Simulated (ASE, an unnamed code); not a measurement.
**I-4 (COD entry) Al2CdS4, size series (56 atoms): support functions against a reference**

Wanted: errors and times of a linear-scaling basis for I-4 (COD entry) Al2CdS4, size series (56 atoms). A setting counts as converged where the r.m.s. difference of forces stays under 1 % of the r.m.s. force.

Calculated with the unnamed code; Kohn-Sham DFT, LDA, PAW (set soft_2), plane waves.

## 1. Set-up

The cell holds 56 atoms: 16 Al, 8 Cd and 32 S. Cell: a = 11.128 Å, b = 11.128 Å, c = 10.320 Å, α = 90.0°, β = 90.0°, γ = 90.0°. It derives from Al2CdS4 (I-4, COD entry), repeated 2×2×1. I-4 (COD entry) Al2CdS4 (cell 5.564, 5.564, 10.32, 90, 90, 90), 2 x 2 x 1 conventional cells; every coordinate displaced by a Gaussian of 0.08 Å.

Limits known from the start: Only the Γ point is sampled, in a cell whose shortest periodic width is 10 Å.

## 2. Plane-wave single point

This run is the reference for what follows, at a cutoff of 420 eV.

File input.yaml:

```yaml
crystal:
  lattice:
    - [11.128, 0.0, 0.0]
    - [0.0, 11.128, 0.0]
    - [0.0, 0.0, 10.32]
  atoms:
    - { symbol: Al, position: [0.00761, 0.25193, 0.2522] }
    - { symbol: Al, position: [0.24717, 0.99757, 0.75244] }
    - { symbol: Al, position: [0.01222, 0.00187, 0.98917] }
    - { symbol: Al, position: [0.24541, 0.24954, 0.48797] }
    - { symbol: Cd, position: [0.2492, 0.25611, 0.99757] }
    - { symbol: Cd, position: [0.99832, 0.99383, 0.50528] }
    - { symbol: S, position: [0.13999, 0.11753, 0.13036] }
    - { symbol: S, position: [0.38062, 0.38684, 0.11847] }
    - { symbol: S, position: [0.12336, 0.387, 0.87084] }
    - { symbol: S, position: [0.36543, 0.12688, 0.86806] }
    - { symbol: S, position: [0.36116, 0.36889, 0.61819] }
    - { symbol: S, position: [0.11665, 0.13245, 0.61033] }
    - { symbol: S, position: [0.37323, 0.1298, 0.37031] }
    - { symbol: S, position: [0.1304, 0.37355, 0.35533] }
    - { symbol: Al, position: [0.99817, 0.75574, 0.25062] }
    - { symbol: Al, position: [0.24261, 0.48746, 0.76014] }
    - { symbol: Al, position: [0.00519, 0.50063, 0.01527] }
    - { symbol: Al, position: [0.25757, 0.766, 0.50015] }
    - { symbol: Cd, position: [0.25418, 0.74919, 0.01163] }
    - { symbol: Cd, position: [0.99843, 0.49635, 0.49964] }
    - { symbol: S, position: [0.13143, 0.61549, 0.12495] }
    - { symbol: S, position: [0.36916, 0.87919, 0.1426] }
    - { symbol: S, position: [0.12607, 0.87157, 0.85859] }
    - { symbol: S, position: [0.37072, 0.62484, 0.87024] }
    - { symbol: S, position: [0.37637, 0.8793, 0.64442] }
    - { symbol: S, position: [0.11905, 0.62501, 0.63932] }
    - { symbol: S, position: [0.36959, 0.62584, 0.37036] }
    - { symbol: S, position: [0.1311, 0.87021, 0.35985] }
    - { symbol: Al, position: [0.49777, 0.24839, 0.25259] }
    - { symbol: Al, position: [0.77072, 0.98138, 0.75659] }
    - { symbol: Al, position: [0.50048, 0.00661, 0.0013] }
    - { symbol: Al, position: [0.76489, 0.24612, 0.48607] }
    - { symbol: Cd, position: [0.75763, 0.2473, 0.00283] }
    - { symbol: Cd, position: [0.49152, 0.00068, 0.48682] }
    - { symbol: S, position: [0.6337, 0.1271, 0.13517] }
    - { symbol: S, position: [0.87313, 0.38354, 0.13112] }
    - { symbol: S, position: [0.62212, 0.36333, 0.87549] }
    - { symbol: S, position: [0.87711, 0.1225, 0.87478] }
    - { symbol: S, position: [0.87033, 0.37165, 0.62821] }
    - { symbol: S, position: [0.62081, 0.13686, 0.62613] }
    - { symbol: S, position: [0.85913, 0.12447, 0.37855] }
    - { symbol: S, position: [0.6357, 0.37819, 0.35424] }
    - { symbol: Al, position: [0.5032, 0.74252, 0.24198] }
    - { symbol: Al, position: [0.75219, 0.49984, 0.74495] }
    - { symbol: Al, position: [0.49494, 0.50373, 0.0011] }
    - { symbol: Al, position: [0.75601, 0.75406, 0.49493] }
    - { symbol: Cd, position: [0.74591, 0.75671, 0.00276] }
    - { symbol: Cd, position: [0.49359, 0.49901, 0.50884] }
    - { symbol: S, position: [0.61097, 0.6163, 0.13113] }
    - { symbol: S, position: [0.8746, 0.8815, 0.13777] }
    - { symbol: S, position: [0.61098, 0.88011, 0.86787] }
    - { symbol: S, position: [0.88121, 0.62352, 0.87103] }
    - { symbol: S, position: [0.88235, 0.85505, 0.62127] }
    - { symbol: S, position: [0.62338, 0.63919, 0.6215] }
    - { symbol: S, position: [0.86624, 0.62215, 0.35747] }
    - { symbol: S, position: [0.62715, 0.87359, 0.37121] }
kpoints:
  mp_grid: { grid: [1, 1, 1] }
hamiltonian:
  xc: lda
scf:
  occupations: { method: fermi_dirac, width: 0.05 }
output:
  forces: true
  stress: true
  populations: true
  dos:
    method: { smearing: { sigma: 0.08 } }
    de: 0.1
    projected: { site_lists: { Al: [Al], Cd: [Cd], S: [S] } }
  eigenvalues: true
  write_density: true
  write_potential: true
  volumetric_format: npy
```

Run with:

```
$ dft run input.yaml --threads 8 --pin off --max-ram 15872MiB --backend cpu --events-out ev --progress --plain --runs-dir out
```

Numbers of over 12 decimals in the logs are rounded to 6 here.

Output:

```text
Engine: dft, x86_64-unknown-linux-gnu
Pseudopotentials: kind: paw
Pseudopotential: Al, paw, valence charge 3, recommended cutoff 420 eV (normal), Al.paw
Pseudopotential: Cd, paw, valence charge 20, recommended cutoff 420 eV (normal), Cd.paw
Pseudopotential: S, paw, valence charge 6, recommended cutoff 420 eV (normal), S.paw
Functional definition: SPW92
  exchange = slater_x
  correlation = pw_c
Crystal: 56 atoms, lattice volume = 1277.950 Å³
Basis set: ecut = 420 eV, 24999 PW (Γ)
Bands: 256, of which v1, the nominal top of the filled ones, is band 200 counted from 1 (199 counted from 0)
Symmetry: 1 space group operations
Space group: P1 (ITA 1), of the structure as read, at distance tolerance 1.1e-4 Å
k-points: 1
Non-local potential: Al, projectors of the file, l = 0: 2, l = 1: 2, l = 2: 1
Non-local potential: Cd, projectors of the file, l = 0: 3, l = 1: 2, l = 2: 2, l = 3: 1
Non-local potential: S, projectors of the file, l = 0: 2, l = 1: 2, l = 2: 2
PAW form: soft (Blöchl's): semilocal exchange-correlation on the pseudo side does not see the compensation charge
PAW frozen core: Al, regenerated for the run's functional, and the local potential with it (the file was generated under x = pbe(κ = 0.804, μ = 0.219515), c = pbe(β = 0.066725))
PAW frozen core: Cd, regenerated for the run's functional, and the local potential with it (the file was generated under x = pbe(κ = 0.804, μ = 0.219515), c = pbe(β = 0.066725))
PAW frozen core: S, regenerated for the run's functional, and the local potential with it (the file was generated under x = pbe(κ = 0.804, μ = 0.219515), c = pbe(β = 0.066725))
PAW one-centre angular grid: Al, 110 points (default); XC on 64 Gauss nodes
PAW one-centre angular grid: Cd, 590 points (default); XC on 64 Gauss nodes
PAW one-centre angular grid: S, 110 points (default); XC on 64 Gauss nodes
Initial density: superposition of atomic densities (neutral atoms: chi_scale 0, normalization atom), corrected by the library's trained network
Initial wavefunctions: pseudopotential atomic-orbital guess
Functional: x = slater, c = lda
SCF iter   1: F=—  HF=-101018.880607 eV  |F-HF|=—  |Δ(HF+E_count)|=         —  Δρ=5.42e-3  dr2=3.12e-1  ethr=1.77e-3  ⟨swp⟩=6.0  Hψ=1015  notcnv=0  defer=27
preconditioner: auto → Resta (q_TF=auto, 2.248 Å⁻¹)  ε∞=4.6  [insulator: Δε(μ)=1.882 eV  Ē_g=10.017 eV  σ=0.050 eV  W_gap=1.00  n_scr=250 (ndim 8)  ℏωp=19.0 eV  f_vac=0.004  D(μ)=0.00/eV (n_scr^D=0)  ε∞_Penn≈4.6]
SCF iter   2: F=—  HF=-101018.816523 eV  |F-HF|=—  |Δ(HF+E_count)|=   6.41e-2  Δρ=2.50e-3  dr2=6.90e-2  ethr=7.79e-5  ⟨swp⟩=2.0  Hψ=335  notcnv=0  defer=32
SCF iter   3: F=—  HF=-101018.797373 eV  |F-HF|=—  |Δ(HF+E_count)|=   1.92e-2  Δρ=6.86e-4  dr2=5.09e-3  ethr=1.73e-5  ⟨swp⟩=2.0  Hψ=283  notcnv=0  defer=32
SCF iter   4: F=—  HF=-101018.796285 eV  |F-HF|=—  |Δ(HF+E_count)|=   1.09e-3  Δρ=1.43e-4  dr2=3.15e-4  ethr=1.27e-6  ⟨swp⟩=3.0  Hψ=445  notcnv=0  defer=32
SCF iter   5: F=—  HF=-101018.796434 eV  |F-HF|=—  |Δ(HF+E_count)|=   1.49e-4  Δρ=4.20e-5  dr2=2.68e-5  ethr=7.89e-8  ⟨swp⟩=3.0  Hψ=454  notcnv=0  defer=32
SCF iter   6: F=—  HF=-101018.795907 eV  |F-HF|=—  |Δ(HF+E_count)|=   5.27e-4  Δρ=1.04e-5  dr2=2.13e-6  ethr=6.70e-9  ⟨swp⟩=2.0  Hψ=339  notcnv=0  defer=32
SCF iter   7: F=—  HF=-101018.795907 eV  |F-HF|=—  |Δ(HF+E_count)|=   1.77e-7  Δρ=3.18e-6  dr2=1.97e-7  ethr=5.32e-10  ⟨swp⟩=2.0  Hψ=372  notcnv=0  defer=32
SCF iter   8: F=-101018.795907 eV  HF=-101018.795907 eV  |F-HF|=6.81e-9  |Δ(HF+E_count)|=   7.67e-9  Δρ=1.04e-6  dr2=2.00e-8  ethr=2.50e-11  ⟨swp⟩=19.0  Hψ=2025  notcnv=0
SCF 1 converged in 8 iterations: F = -101018.795907 eV  dr2 = 2.00e-8
  greatest PAW one-centre occupation: 1.000 electrons in one spin orbital (limit 2), on the Cd atom at site 32 (counted from 0), in its partial waves of l = 0
SCF converged after 8 iterations
Free energy (F): -101018.795907 eV
Harris-Foulkes:  -101018.795907 eV  (|F-HF|=6.81e-9)
Internal energy: -101018.795907 eV  (E = F + TS)
E sigma→0 (E₀):  -101018.795907 eV
Entropy (-TS):   -0.000000 eV (-0.000 meV/atom)
Fermi energy:    5.616052 eV
--- Per-component energies (eV) ---
  E_band       = -4631.702971
  E_kinetic    = 7829.279090
  E_local      = -43470.006589  (includes V_loc(G=0)·N_el)
  E_nonlocal   = 1430.619743
  E_hartree    = 19588.856666
  E_xc         = -5106.270504
  E_vxc        = -5039.075532  (∫ρ·V_xc dr)
  E_paw        = -56866.398676  (= ΣΔE_a)
  E_vpaw       = -4560.229516  (= ΣTr[D̂ρ^β])
  E_aug_tail   = 0.000078  (compensation charges beyond the density's cutoff)
  E_ewald      = -24436.802051
  E_core_change = 11.926336  (= ΣΔE_core)
  E_smearing   = -0.000000  (= −TS)
  E_closure    = -0.000000  (closes the sum)
  Σ components = -101018.795907   (vs F -101018.795907, Δ=0.00e0)
--- Forces (eV/Å), atoms counted from 1 ---
  atom   1  Al    -0.92484945    -0.73742233    -0.69339317
  atom   2  Al    -0.13422159     0.94836748    -0.44639474
  atom   3  Al    -0.19136584    -0.13486311     0.77148117
  atom   4  Al    -0.14054112     0.07573541     0.17132829
  atom   5  Cd    -0.15682825     0.37667779     0.23526511
  atom   6  Cd    -0.06304144    -0.19097464    -1.21461002
  atom   7  S     -2.22185524    -0.41246984     0.56712088
  atom   8  S      0.55710835    -0.69804763     1.59496080
  atom   9  S     -2.09350659    -0.63357149     0.93736687
  atom  10  S      1.29371927    -1.71873985    -0.47760909
  atom  11  S     -1.30530451    -0.60050013     1.14526185
  atom  12  S      2.20887489     0.65199562     1.54206169
  atom  13  S     -1.30501426     1.65086224    -1.30012712
  atom  14  S      0.55027801    -0.58316730     0.19787672
[...]
atom  55  S      0.06155182     1.53572235    -0.01347173
  atom  56  S      0.46739667    -1.57392111    -0.91192451
  max |Σ_I F_I| component: 7.29e-5 eV/Å
--- Stress (GPa, compression-positive) ---
       -3.963344       0.820499      -0.545504
        0.820499      -3.539793       0.503142
       -0.545504       0.503142      -2.254639
  P = ⅓ Tr σ = -3.2526 GPa (-32.526 kbar)
--- Band table (eV) ---
  k-point 0: bands = ["-97.0076", "-96.8018", "-96.7901", "-96.7821", [... 240 levels ...], "10.2502", "10.2744", "10.3479", "10.3640", "10.4257", "10.5127", "10.5191", "10.6188", "10.6463", "10.7167", "10.7514", "10.7871"]
--- Löwdin populations: 56 sites ---
  site symbol       q [e]
     0     Al      2.4879
     1     Al      2.4690
     2     Al      2.4608
[...]
55      S      6.5100
  spilling = 0.009020 (of n_electrons = 400.000000)
```

Elapsed: 5.2 s, on 8 threads of Intel Xeon Platinum 8488C (Sapphire Rapids), shared host; peak memory 1.3 GiB.

Numbers from this run:

```yaml
free_energy: -101018.7959 eV
free_energy_per_atom: -1803.9071 eV/atom
scf_cycles: 8
pressure: -3.253 GPa
r_m_s_force_component: 1.073 eV/Å
longest_force: 4.291 eV/Å
fermi_energy: 5.616 eV
spacing_of_highest_filled_and_lowest_empty_level: 1.922 eV
spilling_of_the_projection: 0.00902
```

Length of the force by element:

```
element  coordination  atoms  mean length of the force (eV/Å)  spread  least  most
     Al           all     16                             1.53   0.971  0.234  4.29
     Cd           all      8                            0.931   0.419  0.471  1.80
      S           all     32                             1.91   0.692  0.480  3.43
```

Löwdin charges by element (they lack the spilled electrons, 0.064 e an atom on average):

```
element  coordination  atoms  mean charge (e)  spread   least    most
     Al           all     16            0.538  0.0205   0.512   0.576
     Cd           all      8             1.33  0.0158    1.30    1.35
      S           all     32           -0.488  0.0288  -0.557  -0.436
```

Density of states as counts of states in windows of 1 eV (from the Fermi level), total and the larger projections:

```
from (eV)  to (eV)  total   S p  Cd d  Al p  Al s
      -10       -9    5.2   0.4   4.5   0.1   0.1
       -9       -8   74.7   3.6  68.3   0.8   0.5
       -8       -7    0.0   0.0   0.0   0.0   0.0
       -7       -6   17.4  10.0   0.5   1.0   4.6
       -6       -5   18.8  11.0   0.5   1.2   2.9
       -5       -4   31.4  21.9   0.7   4.9   1.0
       -4       -3   42.4  32.9   0.8   5.7   0.8
       -3       -2   45.5  39.5   1.1   2.9   0.1
       -2       -1   35.3  32.2   0.8   0.9   0.1
       -1        0    1.2   1.1   0.0   0.0   0.0
        0        1    1.8   0.3   0.0   0.0   0.5
        1        2   10.3   1.3   0.0   4.0   1.5
        2        3   22.7   5.3   0.0   5.6   5.5
        3        4   36.3   7.6   0.1  12.1   4.9
```

The curve was stored every 0.100 eV, coarse against its broadening of 0.08 eV, so these counts are rough.

Between -26 and -10 eV lie 64 more states.

The stored curve holds about 336 of the 400 electrons; the rest, give or take the few that broadening carries across the Fermi level, lie in deeper levels below its range.

The levels nearest the highest filled one (over half full), pooled over k-points and spins:

```
level less the highest filled one (eV)  occupation
                                -0.374           2
                                -0.370           2
                                -0.310           2
                                -0.169           2
                                -0.147           2
                                     0           2
                                  1.92           0
                                  2.47           0
                                  2.63           0
                                  2.73           0
                                  2.81           0
                                  2.82           0
```

Valence density in the ab plane at fractional z = 0.001, with atoms of Al and Cd within 0.2 Å of it. It is the smooth field of the valence electrons, not physical close to the nuclei.

Ten steps, logarithmic in the rise over the least value, from '_' (0 e/Å³) to '@' (22 e/Å³), each cell a mean:
```
__________________________..______....____________________..__
__......__________________....__........________________......
__________________________________........____________....____
__________....::::......______________......::--::....________
__________::==**##++::..________________..==####**--..________
________..--##@@@@##==..________________::**@@@@%%++..________
________..::**%%@@##--..________________::++##%%##==..________
________....--++++--::..________________..::--==--::..________
____......................__________......................____
............__________..................______________........
__........______________......____....__________________......
____....________________....________..__________________....__
____....________________....______....__________________....__
__........____________..................______________........
____........________..........____........__________........__
________....::----::........________........::::::......______
________..::++####++::..______________....::++##**==....______
________..--##@@@@##--..________________..==%%@@@@**::..______
________..--**%%%%**--..________________..==##@@%%**::..______
________....--====--....________________..::==++++--....______
______....................____________....................____
__........____________........__........____________..........
__........______________....______....__________________......
______..__________________..________..__________________....__
```
Columns run along a (11.1 Å), rows up along b (11.1 Å). Atoms in or near the plane, at fractional coordinates: Al at (0.01, 0.00), Cd at (0.25, 0.26), Al at (0.01, 0.50), Cd at (0.25, 0.75), Al at (0.50, 0.01), Cd at (0.76, 0.25), Al at (0.49, 0.50), Cd at (0.75, 0.76).

Electrostatic potential energy in the ab plane at fractional z = 0.001, with atoms of Al and Cd within 0.2 Å of it. With pseudopotentials it is smooth inside the atoms' cores, unlike the true potential.

Ten even steps from '0' (-21 eV) to '9' (10 eV), each cell a mean:
```
4336899999997424336899999999742
3468999999998754468999999999874
8889999999999988888999989999988
9999987667899999999987545789999
9999862102589999999872000379999
9999840000379999999851000169999
9999851000379999999962000279999
9999974223789999999986334689999
9999988778899999999998888999999
6788999999998865678999999999886
3357999999998523247899999999752
6337899999997346526899999998624
4337999999997434336899999998733
3468999999988754468999999999864
7888999999988888889999999999988
9999886556889999999998766789999
9999851001589999999985201378999
9999830000389999999972000058999
9999841001489999999973000158999
9999975335789999999986322478999
9999988888999988899998877888999
6678899999998865578999999999886
2247899999998523236899999999852
6426899999997336525899999999733
```
Columns run along a (11.1 Å; values clipped at the 3rd and 97th percentile), rows up along b (11.1 Å). Atoms in or near the plane, at fractional coordinates: Al at (0.01, 0.00), Cd at (0.25, 0.26), Al at (0.01, 0.50), Cd at (0.25, 0.75), Al at (0.50, 0.01), Cd at (0.76, 0.25), Al at (0.49, 0.50), Cd at (0.75, 0.76).

Mean Löwdin charges: Al +0.54, Cd +1.33, S -0.49 e (they miss 0.90 % of the electrons, so they add up to more than the cell's charge). The largest share in the top eV of filled states is S p (93 % of the projected weight), and in the lowest eV of empty states Al p (38 % of the projected weight).

(Continued in part 2 of 2.)

[Logs are printed without paths, hosts, clocks, repeated set-up lines and the standing remarks that a program may print on its own settings, such as how far it seeks lower states.]

[Hosts, paths, dates, database ids (printed as entryN), source tags and the programs' standing remarks are cut or masked in the printed files.]
